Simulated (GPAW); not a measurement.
# Energy-loss spectra of CsBr at finite momentum

What would EELS show for CsBr at finite q? The cell comes from an older database entry, whose edges can differ from later determinations, mostly by under a per cent.

Main program and level: GPAW 26.7.0; DFT, PBE, plane-wave PAW (GPAW data sets), scalar-relativistic, RPA, finite momentum transfer.

Most raw output is cut from this account.

The database entry behind the starting cell differs from later determinations by our own check (0.1 to 0.3 % short, probably kX units), so it need not match the best structure at ambient conditions.

## (1) The starting structure

Symmetry: Pm-3m, No. 221, cubic system. The conventional cell has a = 4.286 Å, b = 4.286 Å, c = 4.286 Å, α = 90.00°, β = 90.00°, γ = 90.00°. Nearest to Cs lie 8 Br at 3.71 Å. Br has 8 Cs at 3.71 Å nearest. Farther neighbours and most contacts between anions are not listed.

## (2) Ground state

First the ground state: is it a metal or has it a gap?

This step: DFT, PBE, plane-wave PAW (GPAW data sets), scalar-relativistic, ground state (GPAW 26.7.0).

gs.py

```python
from ase import Atoms
from ase.dft.bandgap import bandgap
from gpaw import GPAW, PW, FermiDirac

atoms = Atoms(['Cs', 'Br'],
              cell=[[4.286000000000, 0.000000000000, 0.000000000000],
                    [0.000000000000, 4.286000000000, 0.000000000000],
                    [0.000000000000, 0.000000000000, 4.286000000000]],
              scaled_positions=[[0.000000000000, 0.000000000000, 0.000000000000],
                                [0.500000000000, 0.500000000000, 0.500000000000]],
              pbc=[True, True, True])
atoms.calc = GPAW(mode=PW(500), xc='PBE', kpts={'size': (5, 5, 5), 'gamma': True},
                  occupations=FermiDirac(0.05), maxiter=150, txt='gs.txt')
print('energy (eV)', atoms.get_potential_energy())
print('Fermi level (eV)', atoms.calc.get_fermi_level())
print('valence electrons', atoms.calc.get_number_of_electrons())
print('gap (eV)', bandgap(atoms.calc, output=None)[0])
print('direct gap (eV)', bandgap(atoms.calc, direct=True, output=None)[0])
atoms.calc.write('gs.gpw')
```

Launch:

```console
OMP_NUM_THREADS=1 python gs.py
```

Wall time 4.5 s (1 thread of Arm Neoverse V1, shared host); peak memory 0.14 GiB.

Numbers from this step:

```
energy                 : -5.964 eV
Fermi energy           : 4.165 eV
gap on the k-mesh      : 4.530 eV
direct gap on the mesh : 4.530 eV
electrons              : 16
```

There is a gap, 4.53 eV on this mesh (points off the mesh can give less).

## (3) Bands for the response

The response needs many more empty bands than the density does.

This step: DFT, PBE, plane-wave PAW (GPAW data sets), scalar-relativistic, bands at fixed density (GPAW 26.7.0).

nscf.py

```python
from ase.dft.bandgap import bandgap
from gpaw import GPAW, FermiDirac

calc = GPAW('gs.gpw').fixed_density(kpts={'size': (8, 8, 8), 'gamma': True}, nbands=52, convergence={'bands': 46},
                                    occupations=FermiDirac(0.001), txt='nscf.txt')
print('gap (eV)', bandgap(calc, output=None)[0])
print('direct gap (eV)', bandgap(calc, direct=True, output=None)[0])
print('top band over the Fermi level (eV)', min(calc.get_eigenvalues(kpt=k)[45] for k in range(len(calc.get_ibz_k_points()))) - calc.get_fermi_level())
calc.write('full.gpw', mode='all')
```

Launch:

```console
OMP_NUM_THREADS=1 python nscf.py
```

Wall time 85 s (1 thread); peak memory 0.22 GiB.

## (4) Loss at finite momentum

At finite momentum transfer the loss function −Im 1/ε shows plasmons and single-particle transitions.

This step: DFT, PBE, plane-wave PAW (GPAW data sets), scalar-relativistic, RPA, finite momentum transfer (GPAW 26.7.0).

eels.py

```python
import numpy as np
from gpaw.response.df import DielectricFunction

df = DielectricFunction('full.gpw', frequencies={'type': 'nonlinear', 'domega0': 0.03, 'omega2': 8},
                        ecut=60,
                        eta=0.15,
                        nbands=46,
                        txt='df.txt')
for i, q_c in enumerate([[0.1250000000, 0.0000000000, 0.0000000000], [0.2500000000, 0.0000000000, 0.0000000000], [0.5000000000, 0.0000000000, 0.0000000000]]):
    df.get_eels_spectrum(xc='RPA', q_c=np.array(q_c), filename=f'eels_{i}.csv')
```

Launch:

```console
OMP_NUM_THREADS=1 python eels.py
```

Wall time 36 s (1 thread); peak memory 0.4 GiB.

This step gave:

| Property | Result |
| --- | --- |
| centre of weight of the strongest loss peak in the window | 22.05 eV |

The loss function −Im 1/ε(q,E) has structure finer than the step of the table below, so its rows give means over 1 eV, whole bins alone (the curve runs from 0 to 29.5 eV). Peaks (eV: height): q = 0.18 Å⁻¹ 9.8: 0.678, 17.4: 1.38, 21.1: 1.50, 23.2: 1.29, 25.6: 0.875; q = 0.37 Å⁻¹ 10.0: 0.704, 17.3: 1.29, 21.1: 1.37, 23.0: 1.25, 25.8: 0.893; q = 0.73 Å⁻¹ 10.0: 0.605, 17.1: 0.953, 21.0: 1.07, 23.4: 1.14, 25.9: 0.940.

The momentum lies along (1.00, 0.00, 0.00); shown as far as the bands summed reach, 29 eV. Table of loss function −Im 1/ε(q,E) by energy loss; means over each step:

```csv
energy loss (eV),q = 0.18 Å⁻¹,q = 0.37 Å⁻¹,q = 0.73 Å⁻¹
1,9.6e-4,8.8e-4,7.1e-4
2,0.00206,0.00189,0.00149
3,0.00358,0.00322,0.00248
4,0.00661,0.00547,0.00395
5,0.0288,0.0170,0.00786
6,0.0761,0.0639,0.0292
7,0.196,0.166,0.0948
8,0.227,0.208,0.170
9,0.363,0.340,0.260
10,0.619,0.616,0.518
11,0.295,0.305,0.301
12,0.223,0.208,0.199
13,0.341,0.330,0.310
14,0.511,0.485,0.419
15,0.510,0.486,0.441
16,0.463,0.473,0.492
17,0.881,0.909,0.809
18,1.07,0.932,0.704
19,0.800,0.774,0.718
20,0.931,0.933,0.816
21,1.38,1.29,1.01
22,1.14,1.10,0.927
23,1.20,1.18,1.07
24,0.918,0.938,0.898
25,0.746,0.749,0.760
26,0.809,0.843,0.894
27,0.688,0.728,0.825
28,0.679,0.697,0.780
```

## (5) Outcome

```yaml
centre_of_weight_of_the_strongest_loss_peak_in_the_window: 22.0 eV
```

What this shows: At q = 0.18 Å⁻¹ the loss function has distinct maxima near 17.4 eV, 21.1 eV, 23.2 eV and 25.6 eV. Heights and fine structure depend on the k-mesh and the broadening typed. Spin-orbit coupling is left out although heavy atoms are present. The window ends at 29 eV, and stronger loss can lie above it. Excitons are missing, and the PBE gap sets the onset of loss too low as a rule.

[Machine, clock and banner lines and Python warnings are left out of the logs.]

[Logs are printed without paths, hosts, clocks, repeated set-up lines and the standing remarks that a program may print on its own settings, such as how far it seeks lower states.]

[Hosts, paths, dates, database ids (printed as entryN), source tags and the programs' standing remarks are cut or masked in the printed files.]
